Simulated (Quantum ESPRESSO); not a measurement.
# AlP (F-43m): a volume series of phonon spectra, part 5 of 8

Which modes of AlP drive its thermal expansion?

Measurements to reproduce:
- heat capacity C_P per formula unit 42 J/mol/K and bulk modulus 86 GPa near room temperature (given in “High-Throughput Prediction of Finite-Temperature Properties using the Quasi-Harmonic Approximation”, 2016, arXiv:1603.06924)

Quantum ESPRESSO 7.5; DFT PBE, scalar-relativistic, plane waves, GBRV ultrasoft pseudopotentials.

So far. Step 4 (Ground state at this cell): On a basis chosen for the relaxed cell the pressure is 0.004 GPa, small enough for phonons. Step 5 (Zone-centre response): The Born charges sum to zero within 0.044 e; the rest is removed before use. Acoustic frequencies in this log differ from zero by the error of the sum rule, which ph.x does not impose.

The database entry behind the starting cell differs from later determinations by our own check (0.1 to 0.3 % short, probably kX units), so it need not match the best structure at ambient conditions.

## Step 6: Forces on a displaced cell

One atom (for the harmonic constants) or a pair of atoms (for the cubic ones) is moved by a few hundredths of an ångström; the forces on all atoms give a column of force constants. The threshold is tight because the forces are small.

System of this step: AlP. The cell holds 54 atoms: 27 Al and 27 P. Cell: a = 11.679 Å, b = 11.679 Å, c = 11.679 Å, α = 60.0°, β = 60.0°, γ = 60.0°. It derives from AlP, repeated 3×3×3.

Contents of disp-00001.in:

```
 &control
    calculation='scf',
    prefix='x',
    outdir='./tmp',
    pseudo_dir='./pseudo',
    tprnfor=.true.,
    disk_io='none',
 /
 &system
    ibrav=0,
    nat=54,
    ntyp=2,
    ecutwfc=40.0,
    ecutrho=240.0,
    occupations='fixed',
    nbnd=110,
 /
 &electrons
    conv_thr=1.0d-11,
    mixing_beta=0.7,
    electron_maxstep=100,
 /
ATOMIC_SPECIES
 Al     26.9815  Al.upf
 P      30.9738  P.upf
CELL_PARAMETERS angstrom
     0.000000000    8.258126337    8.258126337
     8.258126337    0.000000000    8.258126337
     8.258126337    8.258126337    0.000000000
ATOMIC_POSITIONS crystal
 Al     0.001712511   0.000000000   0.000000000
 Al     0.333333333   0.000000000   0.000000000
 Al     0.666666667   0.000000000   0.000000000
 Al     0.000000000   0.333333333   0.000000000
 Al     0.333333333   0.333333333   0.000000000
 Al     0.666666667   0.333333333   0.000000000
 Al     0.000000000   0.666666667   0.000000000
 Al     0.333333333   0.666666667   0.000000000
 Al     0.666666667   0.666666667   0.000000000
 Al     0.000000000   0.000000000   0.333333333
 Al     0.333333333   0.000000000   0.333333333
 Al     0.666666667   0.000000000   0.333333333
 Al     0.000000000   0.333333333   0.333333333
 Al     0.333333333   0.333333333   0.333333333
 Al     0.666666667   0.333333333   0.333333333
 Al     0.000000000   0.666666667   0.333333333
 Al     0.333333333   0.666666667   0.333333333
 Al     0.666666667   0.666666667   0.333333333
 Al     0.000000000   0.000000000   0.666666667
 Al     0.333333333   0.000000000   0.666666667
 Al     0.666666667   0.000000000   0.666666667
 Al     0.000000000   0.333333333   0.666666667
 Al     0.333333333   0.333333333   0.666666667
 Al     0.666666667   0.333333333   0.666666667
 Al     0.000000000   0.666666667   0.666666667
 Al     0.333333333   0.666666667   0.666666667
 Al     0.666666667   0.666666667   0.666666667
 P      0.083333333   0.083333333   0.083333333
 P      0.416666667   0.083333333   0.083333333
 P      0.750000000   0.083333333   0.083333333
 P      0.083333333   0.416666667   0.083333333
 P      0.416666667   0.416666667   0.083333333
 P      0.750000000   0.416666667   0.083333333
 P      0.083333333   0.750000000   0.083333333
 P      0.416666667   0.750000000   0.083333333
 P      0.750000000   0.750000000   0.083333333
 P      0.083333333   0.083333333   0.416666667
 P      0.416666667   0.083333333   0.416666667
 P      0.750000000   0.083333333   0.416666667
 P      0.083333333   0.416666667   0.416666667
 P      0.416666667   0.416666667   0.416666667
 P      0.750000000   0.416666667   0.416666667
 P      0.083333333   0.750000000   0.416666667
 P      0.416666667   0.750000000   0.416666667
 P      0.750000000   0.750000000   0.416666667
 P      0.083333333   0.083333333   0.750000000
 P      0.416666667   0.083333333   0.750000000
 P      0.750000000   0.083333333   0.750000000
 P      0.083333333   0.416666667   0.750000000
 P      0.416666667   0.416666667   0.750000000
 P      0.750000000   0.416666667   0.750000000
 P      0.083333333   0.750000000   0.750000000
 P      0.416666667   0.750000000   0.750000000
 P      0.750000000   0.750000000   0.750000000
K_POINTS automatic
 2 2 2 0 0 0
```

Launch:

```
OMP_NUM_THREADS=1 mpirun -n 4 pw.x -nk 4 -in disp-00001.in > disp-00001.out
```

The program printed:

```text
[banner, memory and clock lines left out]
Program PWSCF v.7.5

     Message from routine setup:
     using ibrav=0 with symmetry is DISCOURAGED, use correct ibrav instead

     G-vector sticks info

     bravais-lattice index     =            0
     lattice parameter (alat)  =      22.0696  a.u.
     unit-cell volume          =    7601.0076 (a.u.)^3
     number of atoms/cell      =           54
     number of atomic types    =            2
     number of electrons       =       216.00
     number of Kohn-Sham states=          110
     kinetic-energy cutoff     =      40.0000  Ry
     charge density cutoff     =     240.0000  Ry
     scf convergence threshold =      1.0E-11
     mixing beta               =       0.7000
     number of iterations used =            8  plain     mixing
     Exchange-correlation=  SLA  PW   PBX  PBC
                           (   1   4   3   4   0   0   0)

     celldm(1)=  22.069647  celldm(2)=   0.000000  celldm(3)=   0.000000
     celldm(4)=   0.000000  celldm(5)=   0.000000  celldm(6)=   0.000000

     crystal axes: (cart. coord. in units of alat)
               a(1) = (   0.000000   0.707107   0.707107 )
               a(2) = (   0.707107   0.000000   0.707107 )
               a(3) = (   0.707107   0.707107   0.000000 )

     reciprocal axes: (cart. coord. in units 2 pi/alat)
               b(1) = ( -0.707107  0.707107  0.707107 )
               b(2) = (  0.707107 -0.707107  0.707107 )
               b(3) = (  0.707107  0.707107 -0.707107 )

     PseudoPot. # 1 for Al read from file:
     ./pseudo/Al.upf
     Pseudo is Ultrasoft + core correction, Zval =  3.0
     Using radial grid of  893 points,  3 beta functions with:
                l(1) =   0
                l(2) =   1
                l(3) =   2
     Q(r) pseudized with  8 coefficients,  rinner =    0.900   0.900   0.900
                                                       0.900   0.900

     PseudoPot. # 2 for P  read from file:
     ./pseudo/P.upf
     Pseudo is Ultrasoft + core correction, Zval =  5.0
     Using radial grid of  903 points,  6 beta functions with:
                l(1) =   0
                l(2) =   0
                l(3) =   1
                l(4) =   1
                l(5) =   2
                l(6) =   2
     Q(r) pseudized with  8 coefficients,  rinner =    1.300   1.300   1.300
                                                       1.300   1.300

     atomic species   valence    mass     pseudopotential
     Al                3.00    26.98150     Al( 1.00)
     P                 5.00    30.97380     P ( 1.00)

      2 Sym. Ops. (no inversion) found

   Cartesian axes

     site n.     atom                  positions (alat units)
         1        Al     tau(   1) = (   0.0000000   0.0012109   0.0012109  )
         2        Al     tau(   2) = (   0.0000000   0.2357023   0.2357023  )
         3        Al     tau(   3) = (   0.0000000   0.4714045   0.4714045  )
         4        Al     tau(   4) = (   0.2357023   0.0000000   0.2357023  )
         5        Al     tau(   5) = (   0.2357023   0.2357023   0.4714045  )
         6        Al     tau(   6) = (   0.2357023   0.4714045   0.7071068  )
         7        Al     tau(   7) = (   0.4714045   0.0000000   0.4714045  )
         8        Al     tau(   8) = (   0.4714045   0.2357023   0.7071068  )
         9        Al     tau(   9) = (   0.4714045   0.4714045   0.9428090  )
        10        Al     tau(  10) = (   0.2357023   0.2357023   0.0000000  )
        11        Al     tau(  11) = (   0.2357023   0.4714045   0.2357023  )
        12        Al     tau(  12) = (   0.2357023   0.7071068   0.4714045  )
        13        Al     tau(  13) = (   0.4714045   0.2357023   0.2357023  )
        14        Al     tau(  14) = (   0.4714045   0.4714045   0.4714045  )
        15        Al     tau(  15) = (   0.4714045   0.7071068   0.7071068  )
        16        Al     tau(  16) = (   0.7071068   0.2357023   0.4714045  )
[...]
20        Al     tau(  20) = (   0.4714045   0.7071068   0.2357023  )
        21        Al     tau(  21) = (   0.4714045   0.9428090   0.4714045  )
        22        Al     tau(  22) = (   0.7071068   0.4714045   0.2357023  )
        23        Al     tau(  23) = (   0.7071068   0.7071068   0.4714045  )
        24        Al     tau(  24) = (   0.7071068   0.9428090   0.7071068  )
        25        Al     tau(  25) = (   0.9428090   0.4714045   0.4714045  )
        26        Al     tau(  26) = (   0.9428090   0.7071068   0.7071068  )
        27        Al     tau(  27) = (   0.9428090   0.9428090   0.9428090  )
        28        P      tau(  28) = (   0.1178511   0.1178511   0.1178511  )
        29        P      tau(  29) = (   0.1178511   0.3535534   0.3535534  )
        30        P      tau(  30) = (   0.1178511   0.5892557   0.5892557  )
        31        P      tau(  31) = (   0.3535534   0.1178511   0.3535534  )
        32        P      tau(  32) = (   0.3535534   0.3535534   0.5892557  )
        33        P      tau(  33) = (   0.3535534   0.5892557   0.8249579  )
        34        P      tau(  34) = (   0.5892557   0.1178511   0.5892557  )
        35        P      tau(  35) = (   0.5892557   0.3535534   0.8249579  )
        36        P      tau(  36) = (   0.5892557   0.5892557   1.0606602  )
        37        P      tau(  37) = (   0.3535534   0.3535534   0.1178511  )
        38        P      tau(  38) = (   0.3535534   0.5892557   0.3535534  )
        39        P      tau(  39) = (   0.3535534   0.8249579   0.5892557  )
        40        P      tau(  40) = (   0.5892557   0.3535534   0.3535534  )
        41        P      tau(  41) = (   0.5892557   0.5892557   0.5892557  )
        42        P      tau(  42) = (   0.5892557   0.8249579   0.8249579  )
        43        P      tau(  43) = (   0.8249579   0.3535534   0.5892557  )
[...]
47        P      tau(  47) = (   0.5892557   0.8249579   0.3535534  )
        48        P      tau(  48) = (   0.5892557   1.0606602   0.5892557  )
        49        P      tau(  49) = (   0.8249579   0.5892557   0.3535534  )
        50        P      tau(  50) = (   0.8249579   0.8249579   0.5892557  )
        51        P      tau(  51) = (   0.8249579   1.0606602   0.8249579  )
        52        P      tau(  52) = (   1.0606602   0.5892557   0.5892557  )
        53        P      tau(  53) = (   1.0606602   0.8249579   0.8249579  )
        54        P      tau(  54) = (   1.0606602   1.0606602   1.0606602  )

     number of k points=     6
                       cart. coord. in units 2pi/alat
        k(    1) = (   0.0000000   0.0000000   0.0000000), wk =   0.2500000
[...]
total energy              =    -602.56541074 Ry
     estimated scf accuracy    <       0.00551855 Ry

     iteration #  5     ecut=    40.00 Ry     beta= 0.70
     Davidson diagonalization with overlap
     ethr =  2.55E-06,  avg # of iterations =  4.0

     total energy              =    -602.56446456 Ry
     estimated scf accuracy    <       0.00199022 Ry

     iteration #  6     ecut=    40.00 Ry     beta= 0.70
     Davidson diagonalization with overlap
     ethr =  9.21E-07,  avg # of iterations =  2.5

     total energy              =    -602.56506956 Ry
     estimated scf accuracy    <       0.00005219 Ry

     iteration #  7     ecut=    40.00 Ry     beta= 0.70
     Davidson diagonalization with overlap
     ethr =  2.42E-08,  avg # of iterations =  7.5

     total energy              =    -602.56525733 Ry
     estimated scf accuracy    <       0.00001345 Ry

     iteration #  8     ecut=    40.00 Ry     beta= 0.70
     Davidson diagonalization with overlap
     ethr =  6.23E-09,  avg # of iterations =  8.8

     total energy              =    -602.56525803 Ry
     estimated scf accuracy    <       0.00000220 Ry

     iteration #  9     ecut=    40.00 Ry     beta= 0.70
     Davidson diagonalization with overlap
     ethr =  1.02E-09,  avg # of iterations =  3.2

     total energy              =    -602.56525874 Ry
     estimated scf accuracy    <       0.00000024 Ry

     iteration # 10     ecut=    40.00 Ry     beta= 0.70
     Davidson diagonalization with overlap
     ethr =  1.11E-10,  avg # of iterations =  5.0

     total energy              =    -602.56525879 Ry
     estimated scf accuracy    <       0.00000007 Ry

     iteration # 11     ecut=    40.00 Ry     beta= 0.70
     Davidson diagonalization with overlap
     ethr =  3.10E-11,  avg # of iterations =  4.7

     total energy              =    -602.56525881 Ry
     estimated scf accuracy    <       0.00000002 Ry

     iteration # 12     ecut=    40.00 Ry     beta= 0.70
     Davidson diagonalization with overlap
     ethr =  1.14E-11,  avg # of iterations =  4.7

     total energy              =    -602.56525881 Ry
     estimated scf accuracy    <          4.5E-09 Ry

     iteration # 13     ecut=    40.00 Ry     beta= 0.70
     Davidson diagonalization with overlap
     ethr =  2.09E-12,  avg # of iterations =  5.7

     total energy              =    -602.56525881 Ry
     estimated scf accuracy    <          4.4E-10 Ry

     iteration # 14     ecut=    40.00 Ry     beta= 0.70
     Davidson diagonalization with overlap
     ethr =  2.05E-13,  avg # of iterations =  4.5

     total energy              =    -602.56525881 Ry
     estimated scf accuracy    <          4.6E-11 Ry

     iteration # 15     ecut=    40.00 Ry     beta= 0.70
     Davidson diagonalization with overlap
     ethr =  1.00E-13,  avg # of iterations =  2.0

     End of self-consistent calculation

          k = 0.0000 0.0000 0.0000 ( 32647 PWs)   bands (ev):

    -6.6049  -5.5532  -5.5455  -5.5442  -5.5442  -5.5442  -5.5441  -5.5428
    -5.5358  -5.1708  -5.1649  -5.1647  -5.1647  -5.1645  -5.1587  -4.5127
    -4.5011  -4.5003  -4.4998  -4.4993  -4.4991  -4.4991  -4.4988  -4.4983
    -4.4979  -4.4970  -4.4851  -0.0735  -0.0704  -0.0693  -0.0672  -0.0669
    -0.0663  -0.0663  -0.0658  -0.0655  -0.0635  -0.0623  -0.0595   0.4967
     0.4991   0.5021   0.5022   0.5022   0.5022   0.5052   0.5075   0.7900
     0.7923   0.7928   0.7928   0.7934   0.7956   1.3330   1.3351   1.3380
     1.3391   1.3395   1.3399   1.3399   1.3404   1.3407   1.3419   1.3450
     1.3468   3.0766   3.0805   3.0805   3.0824   3.0830   3.0831   3.0831
     3.0831   3.0838   3.0855   3.0856   3.0892   3.3298   3.3333   3.3336
     3.3349   3.3357   3.3360   3.3360   3.3364   3.3372   3.3385   3.3389
     3.3425   4.1617   4.1697   4.1704   4.1713   4.1735   4.1737   4.1737
     4.1738   4.1740   4.1741   4.1741   4.1743   4.1765   4.1774   4.1781
     4.1864   4.7815   4.7835   4.7856   7.0135   7.7166

          k =-0.3536-0.3536 0.3536 ( 32514 PWs)   bands (ev):

    -6.3099  -6.3097  -5.5961  -5.5904  -5.5889  -5.5889  -5.5874  -5.5821
    -5.0726  -5.0666  -5.0663  -5.0663  -5.0660  -5.0605  -4.9798  -4.5613
    -4.5545  -4.5535  -4.5535  -4.5524  -4.5474  -4.5022  -4.4985  -4.4983
[...]
4.5400   4.5431   4.5432   4.5467   7.0829   7.0868

          k =-0.7071 0.0000 0.0000 ( 32516 PWs)   bands (ev):

[...]
4.4735   4.4750   4.4751   4.4765   6.4107   7.2487

          k = 0.3536-0.3536-0.3536 ( 32514 PWs)   bands (ev):

[...]
4.5376   4.5413   4.5453   4.5454   7.0810   7.0843

          k =-0.3536-0.3536-0.3536 ( 32514 PWs)   bands (ev):

[...]
4.5410   4.5410   4.5451   4.5490   7.0809   7.0855

          k =-0.0000-0.7071 0.0000 ( 32516 PWs)   bands (ev):

[...]
0.3945   0.3963   0.3973   0.3980   0.3991   0.3999   0.4008   0.4026
     1.7531   1.7554   1.7561   1.7583   1.9394   1.9421   1.9422   1.9449
     2.1589   2.1611   2.1623   2.1640   2.1644   2.1658   2.1661   2.1671
     2.1733   2.1735   2.1748   2.1759   2.7120   2.7135   2.8077   2.8088
     2.8107   2.8114   2.8121   2.8127   2.8146   2.8158   3.0771   3.0780
     3.1877   3.1896   3.1924   3.1934   3.2185   3.2202   3.2221   3.2225
     3.2229   3.2233   3.2255   3.2282   3.5923   3.5969   3.5998   3.5999
     3.6005   3.6006   3.6035   3.6082   4.0477   4.0498   4.0530   4.0553
     4.4710   4.4740   4.4760   4.4792   6.4107   7.2487

     highest occupied, lowest unoccupied level (ev):     4.7856    6.4107

!    total energy              =    -602.56525881 Ry
     estimated scf accuracy    <          5.9E-12 Ry

     The total energy is the sum of the following terms:
     one-electron contribution =      89.39298540 Ry
     hartree contribution      =      51.06641469 Ry
     xc contribution           =    -276.03199002 Ry
     ewald contribution        =    -466.99266889 Ry

     convergence has been achieved in  15 iterations

     Forces acting on atoms (cartesian axes, Ry/au):

     atom    1 type  1   force =    -0.00021607   -0.00578993   -0.00578993
     atom    2 type  1   force =    -0.00017797    0.00039860    0.00039860
     atom    3 type  1   force =     0.00018167    0.00039319    0.00039319
     atom    4 type  1   force =     0.00030188   -0.00048194    0.00027527
     atom    5 type  1   force =     0.00000013    0.00010523    0.00010502
     atom    6 type  1   force =    -0.00030191    0.00027205   -0.00048225
     atom    7 type  1   force =     0.00012153   -0.00030104    0.00009476
     atom    8 type  1   force =    -0.00012291    0.00009318   -0.00030361
     atom    9 type  1   force =    -0.00000009    0.00010451    0.00010555
     atom   10 type  1   force =     0.00030188    0.00027527   -0.00048194
     atom   11 type  1   force =     0.00000013    0.00010502    0.00010523
     atom   12 type  1   force =    -0.00030191   -0.00048225    0.00027205
     atom   13 type  1   force =     0.00010893   -0.00000345   -0.00000345
     atom   14 type  1   force =    -0.00010899   -0.00000421   -0.00000421
     atom   15 type  1   force =     0.00000045    0.00000927    0.00000927
     atom   16 type  1   force =    -0.00000180   -0.00002910   -0.00002737
[...]
atom   47 type  2   force =     0.00005560   -0.00001736   -0.00006799
     atom   48 type  2   force =    -0.00005511   -0.00006707   -0.00001714
     atom   49 type  2   force =    -0.00002562    0.00006408   -0.00003474
     atom   50 type  2   force =    -0.00000006   -0.00002480   -0.00002502
     atom   51 type  2   force =     0.00002566   -0.00003416    0.00006337
     atom   52 type  2   force =    -0.00003284    0.00000813    0.00000813
     atom   53 type  2   force =     0.00003326    0.00000859    0.00000859
     atom   54 type  2   force =     0.00000022   -0.00001065   -0.00001065

     Total force =     0.009986     Total SCF correction =     0.000005
     Message from routine punch:
     Nothing written, as per user request (disk_io='none')
```

Wall time 9.9 min (4 MPI ranks of Arm Neoverse V2, shared host); 39 min of CPU time.

Numbers from this step:

* gap on the k-mesh: 1.625 eV

Force (size) by element, in eV/Å:

```csv
element,atoms,mean,spread (r.m.s.),least,largest
Al,27,0.014,0.039,0.000,0.211
P,27,0.010,0.025,0.000,0.101
```

The atoms with the largest values:

```csv
atom,"x, y, z (Å)",force (eV/Å)
Al1,"0.00, 0.01, 0.01","-0.006, -0.149, -0.149"
P28,"1.38, 1.38, 1.38","0.051, 0.062, 0.062"
P30,"1.38, 6.88, 6.88","-0.046, 0.058, 0.058"
Al4,"2.75, 0.00, 2.75","0.008, -0.012, 0.007"
Al10,"2.75, 2.75, 0.00","0.008, 0.007, -0.012"
Al6,"2.75, 5.51, 8.26","-0.008, 0.007, -0.012"
Al12,"2.75, 8.26, 5.51","-0.008, -0.012, 0.007"
P34,"6.88, 1.38, 6.88","0.000, 0.011, 0.012"
```

At this level the gap is 1.63 eV on the k-mesh of the self-consistent run, which can miss the band edges.

## Step 7: A displaced supercell

One atom (for the harmonic constants) or a pair of atoms (for the cubic ones) is moved by a few hundredths of an ångström; the forces on all atoms give a column of force constants. The threshold is tight because the forces are small.

disp-00002.in, as its differences from disp-00001.in of step 6:

```diff
@@ -30,3 +30,3 @@
 ATOMIC_POSITIONS crystal
- Al     0.001712511   0.000000000   0.000000000
+ Al     0.000000000   0.000000000   0.000000000
  Al     0.333333333   0.000000000   0.000000000
@@ -57,3 +57,3 @@
  Al     0.666666667   0.666666667   0.666666667
- P      0.083333333   0.083333333   0.083333333
+ P      0.085045845   0.083333333   0.083333333
  P      0.416666667   0.083333333   0.083333333
```

Launch:

```
OMP_NUM_THREADS=1 mpirun -n 4 pw.x -nk 4 -in disp-00002.in > disp-00002.out
```

The program printed:

```text
[banner, memory and clock lines left out]
Program PWSCF v.7.5

     Message from routine setup:
     using ibrav=0 with symmetry is DISCOURAGED, use correct ibrav instead

     G-vector sticks info

     bravais-lattice index     =            0
     lattice parameter (alat)  =      22.0696  a.u.
     unit-cell volume          =    7601.0076 (a.u.)^3
     number of atoms/cell      =           54
     number of atomic types    =            2
     number of electrons       =       216.00
[...]
atom    1 type  1   force =     0.00178955    0.00225481    0.00225481
     atom    2 type  1   force =    -0.00198214    0.00239566    0.00239566
     atom    3 type  1   force =     0.00000142   -0.00013970   -0.00013970
[...]
atom   53 type  2   force =    -0.00000012   -0.00000213   -0.00000213
     atom   54 type  2   force =    -0.00001033    0.00000163    0.00000163

     Total force =     0.010527     Total SCF correction =     0.000002
     Message from routine punch:
     Nothing written, as per user request (disk_io='none')
[key lines of the parts left out:]
!    total energy              =    -602.56524483 Ry
convergence has been achieved in  16 iterations
```

Elapsed: 11 min, on 4 MPI ranks; 42 min of CPU time.

[end of part 5 of 8]

[Logs are printed without paths, hosts, clocks, repeated set-up lines and the standing remarks that a program may print on its own settings, such as how far it seeks lower states.]

[Hosts, paths, dates, database ids (printed as entryN), source tags and the programs' standing remarks are cut or masked in the printed files.]

[A step with changed settings may run another functional than the one named; its input shows which.]

[Of the runs on displaced cells, only some may be shown.]
